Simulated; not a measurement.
# Zr_Al (+1) in a 72-atom cell of AlN (P6_3mc)

Aim: the structure, spin and electronic states of Zr_Al in AlN (P6_3mc) with charge +1. The model is a cell of 72 host atoms with 1 Al taken out and 1 Zr put in.

Calculated with an electronic-structure code; plane-wave PAW DFT, r2SCAN; relaxation and single points of a defect supercell at fixed charge in a uniform background.

**1. The starting structure**

The cell holds 72 atoms: 35 Al, 36 N and 1 Zr. Its edges and angles: a = 9.320 Å, b = 9.320 Å, c = 9.956 Å, α = 90.0°, β = 90.0°, γ = 120.0°. It derives from AlN (space group P6_3mc). Nearest the centre at fractional (0.444, 0.556, 0.500): Zr34 at 0.00 Å, N11 at 1.89 Å, N43 at 1.89 Å, N35 at 1.89 Å, N40 at 1.90 Å, Al9 at 3.07 Å, Al13 at 3.07 Å, Al41 at 3.07 Å. The cell carries charge +1.

Coordinates:

```xyz
72
Lattice="9.3196 0.0000 0.0000 -4.6598 8.0710 0.0000 0.0000 0.0000 9.9565" Properties=species:S:1:pos:R:3 pbc="T T T"
Al    1.5533    0.8968    2.4852
Al    0.0000    1.7936    4.9743
N     1.5533    0.8968    4.3848
N     0.0000    1.7936    1.8957
Al    1.5533    0.8968    7.4634
Al    0.0000    1.7936    9.9525
N     1.5533    0.8968    9.3631
N     0.0000    1.7936    6.8739
Al    0.0000    3.5871    2.4852
Al   -1.5533    4.4839    4.9743
N     0.0000    3.5871    4.3848
N    -1.5533    4.4839    1.8957
Al    0.0000    3.5871    7.4634
Al   -1.5533    4.4839    9.9525
N     0.0000    3.5871    9.3631
N    -1.5533    4.4839    6.8739
Al   -1.5533    6.2774    2.4852
Al   -3.1065    7.1742    4.9743
N    -1.5533    6.2774    4.3848
N    -3.1065    7.1742    1.8957
Al   -1.5533    6.2774    7.4634
Al   -3.1065    7.1742    9.9525
N    -1.5533    6.2774    9.3631
N    -3.1065    7.1742    6.8739
Al    4.6598    0.8968    2.4852
Al    3.1065    1.7936    4.9743
N     4.6598    0.8968    4.3848
N     3.1065    1.7936    1.8957
Al    4.6598    0.8968    7.4634
Al    3.1065    1.7936    9.9525
N     4.6598    0.8968    9.3631
N     3.1065    1.7936    6.8739
Al    3.1065    3.5871    2.4852
Zr    1.5533    4.4839    4.9743
N     3.1065    3.5871    4.3848
N     1.5533    4.4839    1.8957
Al    3.1065    3.5871    7.4634
Al    1.5533    4.4839    9.9525
N     3.1065    3.5871    9.3631
N     1.5533    4.4839    6.8739
Al    1.5533    6.2774    2.4852
Al    0.0000    7.1742    4.9743
N     1.5533    6.2774    4.3848
N     0.0000    7.1742    1.8957
Al    1.5533    6.2774    7.4634
Al    0.0000    7.1742    9.9525
N     1.5533    6.2774    9.3631
N     0.0000    7.1742    6.8739
Al    7.7663    0.8968    2.4852
Al    6.2130    1.7936    4.9743
N     7.7663    0.8968    4.3848
N     6.2130    1.7936    1.8957
Al    7.7663    0.8968    7.4634
Al    6.2130    1.7936    9.9525
N     7.7663    0.8968    9.3631
N     6.2130    1.7936    6.8739
Al    6.2130    3.5871    2.4852
Al    4.6598    4.4839    4.9743
N     6.2130    3.5871    4.3848
N     4.6598    4.4839    1.8957
Al    6.2130    3.5871    7.4634
Al    4.6598    4.4839    9.9525
N     6.2130    3.5871    9.3631
N     4.6598    4.4839    6.8739
Al    4.6598    6.2774    2.4852
Al    3.1065    7.1742    4.9743
N     4.6598    6.2774    4.3848
N     3.1065    7.1742    1.8957
Al    4.6598    6.2774    7.4634
Al    3.1065    7.1742    9.9525
N     4.6598    6.2774    9.3631
N     3.1065    7.1742    6.8739
```

Screening for the image-charge correction: ε∞ = (4.49, 4.49, 4.72), ε0 = (8.15, 8.15, 9.65), computed on the host (DFPT, PBEsol, on the r2SCAN cell), and a cell off the functional's own equilibrium shifts the ionic part.

The cell's shortest repeat is 9.3 Å.

**2. Geometry, r2SCAN**

Random displacements of about 0.05 Å break the site symmetry at the start, so that the relaxation can reach a distorted minimum if there is one. Forces are taken at one point at (¼, ¼, ¼). The cell holds 1 electron fewer than the neutral one, with a uniform background that keeps it neutral on the whole.

Contents of qp1.relax/input.yaml:

```yaml
crystal:
  lattice:
    - [3.10652185, 3.0e-08, 0.0]
    - [-1.55326095, 2.69032682, 0.0]
    - [0.0, 0.0, 4.97823886]
  atoms:
    - { symbol: Al, position: [0.66666667, 0.33333333, 0.49920333] }
    - { symbol: Al, position: [0.33333333, 0.66666667, 0.99920333] }
    - { symbol: "N", position: [0.66666667, 0.33333333, 0.88079667] }
    - { symbol: "N", position: [0.33333333, 0.66666667, 0.38079667] }
  supercell: [3, 3, 2]
  defects: [{ substitution: { at: 33, symbol: Zr } }]
total_charge: 1
basis:
  ecutwfc: 500
  xc_grid: 2
hamiltonian:
  xc: r2scan
  pseudopotentials: { kind: paw, paw: { folder: soft_1 } }
kpoints:
  mp_grid: { grid: [1, 1, 1], shift: [0.25, 0.25, 0.25] }
scf:
  occupations: { method: fixed }
  max_iter: 80
output:
  forces: true
  charged_corrections: { epsilon: [4.49, 4.49, 4.72], static_epsilon: [8.15, 8.15, 9.65] }
relax:
  f_tol: 0.02
  max_steps: 80
  random_displacement: { amplitude: 0.05, seed: 5467 }
checkpoint:
  write: "../qp1.relax.run"
  compress: false
  write_wavefunctions: true
  write_every: 100000
```

Command:

```bash
$ dft run input.yaml --threads 4 --pin off --max-ram 7536MiB --backend cpu --events-out ev --progress --plain --runs-dir out
```

Numbers of over 12 decimals in the logs are rounded to 6 here.

Output:

```text
[... repeated set-up lines and file paths are left out, and long positions are rounded to six places ...]
Engine: dft, aarch64-unknown-linux-gnu
Pseudopotentials: kind: paw
Pseudopotential: Al, paw, valence charge 3, recommended cutoff 500 eV (meta_gga), soft_1/Al.paw
Pseudopotential: N, paw, valence charge 5, recommended cutoff 500 eV (meta_gga), soft_1/N.paw
Pseudopotential: Zr, paw, valence charge 12, recommended cutoff 500 eV (meta_gga), soft_1/Zr.paw
Functional definition: r2SCAN
  parameter k0 = 0.174
  parameter k1 = 0.065
  parameter a1 = 4.9479
  exchange = r2scan_x(k0 = k0, k1 = k1, a1 = a1)
  correlation = r2scan_c
Crystal: 72 atoms, lattice volume = 748.907 Å³
Basis set: ecut = 500 eV, 18913 PW (Γ), exchange–correlation on 144×144×150 points (8 copies of the dense FFT grid, shifted against one another)
Bands: 220, of which v1, the nominal top of the filled ones, is band 148 counted from 1 (147 counted from 0)
Symmetry: 1 space group operations
k-points: 1
Non-local potential: Al, projectors of the file, l = 0: 2, l = 1: 2, l = 2: 1
Non-local potential: N, projectors of the file, l = 0: 2, l = 1: 2, l = 2: 1
Non-local potential: Zr, projectors of the file, l = 0: 3, l = 1: 2, l = 2: 2, l = 3: 1
PAW form: soft (Blöchl's): semilocal exchange-correlation on the pseudo side does not see the compensation charge
PAW frozen core: Al, regenerated for the run's functional (the file was generated under x = pbe(κ = 0.804, μ = 0.219515), c = pbe(β = 0.066725))
PAW frozen core: N, regenerated for the run's functional (the file was generated under x = pbe(κ = 0.804, μ = 0.219515), c = pbe(β = 0.066725))
PAW frozen core: Zr, regenerated for the run's functional (the file was generated under x = pbe(κ = 0.804, μ = 0.219515), c = pbe(β = 0.066725))
PAW one-centre angular grid: Al, 302 points (default); XC on 160 Gauss nodes
PAW one-centre angular grid: N, 302 points (default); XC on 160 Gauss nodes
PAW one-centre angular grid: Zr, 590 points (default); XC on 160 Gauss nodes
Initial density: superposition of atomic densities (chi_scale 0.1, normalization cell, long waves kept (reshape's long-wave potential 0.29 eV rms))
Initial wavefunctions: pseudopotential atomic-orbital guess
Functional: x = r2scan, c = r2scan; τ floored in thin density (d = 2e-4 eV/Å³)
SCF iter   1: F=—  HF=-37127.373472 eV  |F-HF|=—  |Δ(HF+E_count)|=         —  Δρ=1.38e-1  dr2=1.79e2  dr2_τ=2.01e1  ethr=3.10e-3  ⟨swp⟩=4.0  Hψ=708  notcnv=0  defer=70
preconditioner: auto → Resta (q_TF=auto, 2.337 Å⁻¹)  ε∞=3.4  [insulator: Δε(μ)=3.988 eV  Ē_g=14.968 eV  n_scr=162 (ndim 8)  ℏωp=23.0 eV  f_vac=0.000  ε∞_Penn≈3.4]
SCF iter   2: F=—  HF=-37082.091519 eV  |F-HF|=—  |Δ(HF+E_count)|=    4.53e1  Δρ=4.79e-2  dr2=1.40e1  dr2_τ=3.79e0  ethr=3.10e-3  ⟨swp⟩=4.0  Hψ=492  notcnv=0  defer=67
SCF iter   3: F=—  HF=-37085.379994 eV  |F-HF|=—  |Δ(HF+E_count)|=    3.29e0  Δρ=2.38e-2  dr2=2.92e0  dr2_τ=1.87e-1  ethr=3.10e-3  ⟨swp⟩=3.0  Hψ=240  notcnv=0  defer=67
SCF iter   4: F=—  HF=-37085.692598 eV  |F-HF|=—  |Δ(HF+E_count)|=   3.13e-1  Δρ=3.76e-3  dr2=7.50e-2  dr2_τ=2.76e-2  ethr=9.85e-4  ⟨swp⟩=3.0  Hψ=379  notcnv=0  defer=69
SCF iter   5: F=—  HF=-37085.697566 eV  |F-HF|=—  |Δ(HF+E_count)|=   4.97e-3  Δρ=9.33e-4  dr2=5.21e-3  dr2_τ=1.07e-3  ethr=2.53e-5  ⟨swp⟩=4.0  Hψ=306  notcnv=0  defer=70
SCF iter   6: F=—  HF=-37085.697353 eV  |F-HF|=—  |Δ(HF+E_count)|=   2.12e-4  Δρ=4.07e-4  dr2=1.12e-3  dr2_τ=1.90e-4  ethr=1.76e-6  ⟨swp⟩=2.0  Hψ=363  notcnv=0  defer=70
SCF iter   7: F=—  HF=-37085.697327 eV  |F-HF|=—  |Δ(HF+E_count)|=   2.63e-5  Δρ=8.15e-5  dr2=4.94e-5  dr2_τ=3.15e-6  ethr=3.78e-7  ⟨swp⟩=2.0  Hψ=293  notcnv=0  defer=70
SCF iter   8: F=-37085.697333 eV  HF=-37085.697336 eV  |F-HF|=3.37e-6  |Δ(HF+E_count)|=   9.28e-6  Δρ=2.62e-5  dr2=4.90e-6  dr2_τ=7.25e-7  ethr=3.38e-9  ⟨swp⟩=4.0  Hψ=579  notcnv=0
SCF 1 converged in 8 iterations: F = -37085.697333 eV  dr2 = 4.90e-6
  greatest PAW one-centre occupation: 1.007 electrons in one spin orbital (limit 2), on the Zr atom at site 33 (counted from 0), in its partial waves of l = 0
relax step   1: F+E_penalty+E_count = -37085.69733298 eV  Δ(F+E_penalty+E_count) = +0.000e0 eV  max|allowed force component| = 6.054e0 eV/Å  Δτ_max = 0.0000 Å  (8 SCF iters, dr2 threshold 1.00e-5 eV, accepted)
[... the SCF cycles and remarks between the steps are left out from here to the last step ...]
relax step   2: F+E_penalty+E_count = -37088.96867025 eV  Δ(F+E_penalty+E_count) = -3.271e0 eV  max|allowed force component| = 1.022e0 eV/Å  Δτ_max = 0.1562 Å  (6 SCF iters, dr2 threshold 1.00e-4 eV, accepted)
relax step   3: F+E_penalty+E_count = -37089.66282952 eV  Δ(F+E_penalty+E_count) = -6.942e-1 eV  max|allowed force component| = 1.996e-1 eV/Å  Δτ_max = 0.0449 Å  (6 SCF iters, dr2 threshold 6.53e-5 eV, accepted)
relax step   4: F+E_penalty+E_count = -37089.64990913 eV  Δ(F+E_penalty+E_count) = +1.292e-2 eV  max|allowed force component| = 1.604e-1 eV/Å  Δτ_max = 0.0229 Å  (6 SCF iters, dr2 threshold 2.49e-6 eV, rejected (line search))
relax step   5: F+E_penalty+E_count = -37089.66864576 eV  Δ(F+E_penalty+E_count) = -5.816e-3 eV  max|allowed force component| = 2.850e-2 eV/Å  Δτ_max = 0.0108 Å  (7 SCF iters, accepted)
relax step   6: F+E_penalty+E_count = -37089.66827291 eV  Δ(F+E_penalty+E_count) = +3.728e-4 eV  max|allowed force component| = 1.124e-1 eV/Å  Δτ_max = 0.0086 Å  (6 SCF iters, rejected (line search))
SCF iter   1: F=—  HF=-37089.668339 eV  |F-HF|=—  |Δ(HF+E_count)|=         —  Δρ=3.13e-4  dr2=3.97e-4  dr2_τ=3.62e-3  ethr=1.37e-6  ⟨swp⟩=5.0  Hψ=431  notcnv=0  defer=70
SCF iter   2: F=—  HF=-37089.669395 eV  |F-HF|=—  |Δ(HF+E_count)|=   1.06e-3  Δρ=1.72e-4  dr2=9.44e-5  dr2_τ=8.34e-6  ethr=1.34e-7  ⟨swp⟩=2.0  Hψ=378  notcnv=0  defer=70
SCF iter   3: F=—  HF=-37089.668871 eV  |F-HF|=—  |Δ(HF+E_count)|=   5.24e-4  Δρ=3.57e-5  dr2=6.73e-6  dr2_τ=1.56e-6  ethr=3.19e-8  ⟨swp⟩=2.0  Hψ=294  notcnv=0  defer=67
SCF iter   4: F=—  HF=-37089.668872 eV  |F-HF|=—  |Δ(HF+E_count)|=   1.08e-6  Δρ=9.29e-6  dr2=4.49e-7  dr2_τ=8.18e-8  ethr=2.27e-9  ⟨swp⟩=2.0  Hψ=300  notcnv=0  defer=67
SCF iter   5: F=-37089.668872 eV  HF=-37089.668872 eV  |F-HF|=1.29e-8  |Δ(HF+E_count)|=   1.76e-7  Δρ=2.61e-6  dr2=3.75e-8  dr2_τ=5.77e-9  ethr=3.38e-11  ⟨swp⟩=4.0  Hψ=664  notcnv=0
SCF 7 converged in 5 iterations: F = -37089.668872 eV  dr2 = 3.75e-8
relax step   7: F+E_penalty+E_count = -37089.66887212 eV  Δ(F+E_penalty+E_count) = -2.264e-4 eV  max|allowed force component| = 5.098e-3 eV/Å  Δτ_max = 0.0026 Å  (5 SCF iters, accepted)
NSCF: frozen V_eff on 1 k-points
the band table was solved once a step of the walk had ended and its energy, with any forces and stress, was formed, with the checks that follow a solve (1236 applications of the Hamiltonian). They found nothing against the state; [...]
iter 1 solved again at ethr=1.27e-11 eV; its pass at ethr=3.10e-3 eV (dr2=3.75e-8 eV) is discarded
SCF iter   1: F=—  HF=-37089.668872 eV  |F-HF|=—  |Δ(HF+E_count)|=         —  Δρ=2.61e-6  dr2=3.74e-8  dr2_τ=5.77e-9  ethr=1.27e-11  ⟨swp⟩=1.0  Hψ=610  notcnv=0
SCF iter   2: F=-37089.668872 eV  HF=-37089.668872 eV  |F-HF|=9.61e-9  |Δ(HF+E_count)|=   1.24e-8  Δρ=1.48e-6  dr2=1.15e-8  dr2_τ=9.07e-10  ethr=1.26e-11  ⟨swp⟩=3.0  Hψ=520  notcnv=0
SCF 8 converged in 2 iterations: F = -37089.668872 eV  dr2 = 1.15e-8
NSCF: frozen V_eff on 1 k-points
the band table was solved once a step of the walk had ended and its energy, with any forces and stress, was formed, with the checks that follow a solve (784 applications of the Hamiltonian). They found nothing against the state; [...]
SCF converged after 2 iterations
Free energy (F): -37089.668872 eV
Harris-Foulkes:  -37089.668872 eV  (|F-HF|=9.61e-9)
Internal energy: -37089.668872 eV  (E = F + TS)
E sigma→0 (E₀):  -37089.668872 eV
Fermi energy:    6.957667 eV
--- Per-component energies (eV) ---
  E_band       = 298.932119
  E_kinetic    = 5970.108656
  E_local      = -8539.032805  (includes V_loc(G=0)·N_el)
  E_nonlocal   = 1635.127210
  E_hartree    = 3191.281049
  E_xc         = -3575.566219
  E_vxc        = -4407.660311  (∫ρ·V_xc dr)
  E_paw        = -24285.833370  (= ΣΔE_a)
  E_vpaw       = -978.676603  (= ΣTr[D̂ρ^β])
  E_aug_tail   = 0.000408  (compensation charges beyond the density's cutoff)
  E_vtau       = 236.503442  (kinetic-family band-sum trace: ∫τ·v_τ [+ j·A + Jᵃ·Aᵃ] dr)
  E_ewald      = -11482.420942
  E_core_change = -3.332858  (= ΣΔE_core)
  E_smearing   = -0.000000  (= −TS)
  E_closure    = -0.000000  (closes the sum)
  E_deformation_potential = 17.596855  (in the stress; not in F)
  Σ components = -37089.668872   (vs F -37089.668872, Δ=0.00e0)
--- Forces (eV/Å), atoms counted from 1 ---
  atom   1  Al    -0.00014782     0.00074485    -0.00111972
  atom   2  Al    -0.00282281    -0.00163035     0.00062733
  [... 6 atoms left out ...]
  atom   9  Al    -0.00291217    -0.00102698    -0.00407684
  [... 1 atom left out ...]
  atom  11  N      0.00324100     0.00104835     0.00157460
  [... 1 atom left out ...]
  atom  13  Al     0.00024213    -0.00047505     0.00206403
  [... 20 atoms left out ...]
  atom  34  Zr     0.00106309     0.00194078     0.00112856
  atom  35  N      0.00506951    -0.00371336     0.00110416
  [... 1 atom left out ...]
  atom  37  Al     0.00029989     0.00005290    -0.00269308
  [... 2 atoms left out ...]
  atom  40  N     -0.00215550     0.00046621    -0.00285389
  atom  41  Al    -0.00110339     0.00286804     0.00198569
  [... 1 atom left out ...]
  atom  43  N     -0.00006170     0.00196016     0.00044225
  [... 1 atom left out ...]
  atom  45  Al     0.00326564     0.00033132    -0.00178877
  [... 27 atoms left out ...]
  max |Σ_I F_I| component: 5.25e-3 eV/Å
--- Charged-cell corrections in eV (Makov–Payne, q = +1.000 e, ε = [8.150, 8.150, 9.650]) ---
  F (periodic)     = -37089.668872  (uncorrected; the corrections below are reported, never added to it)
  E_corr1          = +0.262777  (monopole, q²α_M/2ε̄L, of the cell on which ε is isotropic)
  F Makov-Payne    = -37089.406095  (F + E_corr1; no measured alignment; for a localised charge, not one spread in a band: unchecked)
  no potential alignment in this run, which stands beside a crystal: run the host's input off dft write-host-input, and read the two finished runs by dft place-levels (neither reads a slab, a wire or a sheet, whose cell leaves a vacuum)
--- Band table (eV) ---
  k-point 0: bands = ["-41.5437", "-19.2106", "-19.2105", "-19.1508", [... 212 left out ...] "18.0264", "18.0608", "18.0868", "18.2204"]
--- Relaxed structure (7 steps of the walk, 5 accepted, 0 SCFs on fresh bases) ---
  F+E_penalty+E_count = -37089.66887212 eV   max|allowed force component| = 5.098e-3 eV/Å
  atoms:
    - { symbol: Al, position: [0.222060, 0.110203, 0.249518] }
    - { symbol: Al, position: [0.105675, 0.216506, 0.500496] }
    [... 6 atoms left out ...]
    - { symbol: Al, position: [0.216129, 0.440999, 0.244029] }
    [... 1 atom left out ...]
    - { symbol: N, position: [0.204028, 0.435438, 0.434979] }
    [... 1 atom left out ...]
    - { symbol: Al, position: [0.218202, 0.441950, 0.755628] }
    [... 20 atoms left out ...]
    - { symbol: Zr, position: [0.444868, 0.554637, 0.494288] }
    - { symbol: N, position: [0.564829, 0.434676, 0.434883] }
    [... 1 atom left out ...]
    - { symbol: Al, position: [0.557743, 0.441835, 0.755786] }
    [... 2 atoms left out ...]
    - { symbol: N, position: [0.444813, 0.554851, 0.701549] }
    - { symbol: Al, position: [0.558545, 0.783410, 0.244020] }
    [... 1 atom left out ...]
    - { symbol: N, position: [0.564084, 0.795488, 0.435028] }
    [... 1 atom left out ...]
    - { symbol: Al, position: [0.557626, 0.781400, 0.755644] }
    [... 27 atoms left out ...]
```

Wall time 82 s (4 threads of Arm Neoverse V2, shared host); peak memory 1.7 GiB.

The steps of the relaxation:

| step | energy less that of the first step (eV) | largest force component (eV/Å) |
| --- | --- | --- |
| 1 | 0.0000 | 6.0538 |
| 2 | -3.2713 | 1.0224 |
| 3 | -3.9655 | 0.1996 |
| 4 | -3.9526 | 0.1604 |
| 5 | -3.9713 | 0.0285 |
| 6 | -3.9709 | 0.1124 |
| 7 | -3.9715 | 0.0051 |

Relaxation steps 4, 6 were tried and not accepted.

The atoms that moved most (Å, from the sites as typed, ahead of the random displacement, the mean shift of all atoms taken out):

| atom | dx | dy | dz | length |
| --- | --- | --- | --- | --- |
| N35 | 0.129 | -0.075 | -0.058 | 0.160 |
| N11 | -0.130 | -0.069 | -0.057 | 0.158 |
| N43 | -0.006 | 0.147 | -0.057 | 0.158 |
| N40 | 0.004 | -0.002 | 0.108 | 0.108 |
| Al33 | 0.045 | -0.026 | -0.062 | 0.081 |
| Al9 | -0.043 | -0.024 | -0.059 | 0.077 |
| Al41 | -0.001 | 0.049 | -0.059 | 0.077 |
| N36 | 0.004 | -0.002 | 0.071 | 0.071 |

The largest force component ends at 0.0051 eV/Å, within the tolerance of 0.02 eV/Å. The energy fell by 3.97 eV, counted from the randomly displaced start.

Neighbours of Zr34 at the end:

| atom | distance (Å) |
| --- | --- |
| N35 | 2.025 |
| N43 | 2.032 |
| N11 | 2.032 |
| N40 | 2.064 |
| N36 | 2.952 |
| Al33 | 3.100 |
| Al9 | 3.101 |
| Al41 | 3.101 |
| Al26 | 3.155 |
| Al58 | 3.155 |
| Al2 | 3.157 |
| Al66 | 3.157 |

(Part 1 of 2 ends here.)

[Logs are printed without paths, hosts, clocks, repeated set-up lines and the standing remarks that a program may print on its own settings, such as how far it seeks lower states.]

[Hosts, paths, dates, database ids (printed as entryN), source tags and the programs' standing remarks are cut or masked in the printed files.]

[A defect's name tells the site on which it was built; relaxed atoms can leave that site.]

[For some hosts the program warned that the k-mesh of the response run may be too coarse for force constants and the static dielectric constant; such warnings are not shown here.]
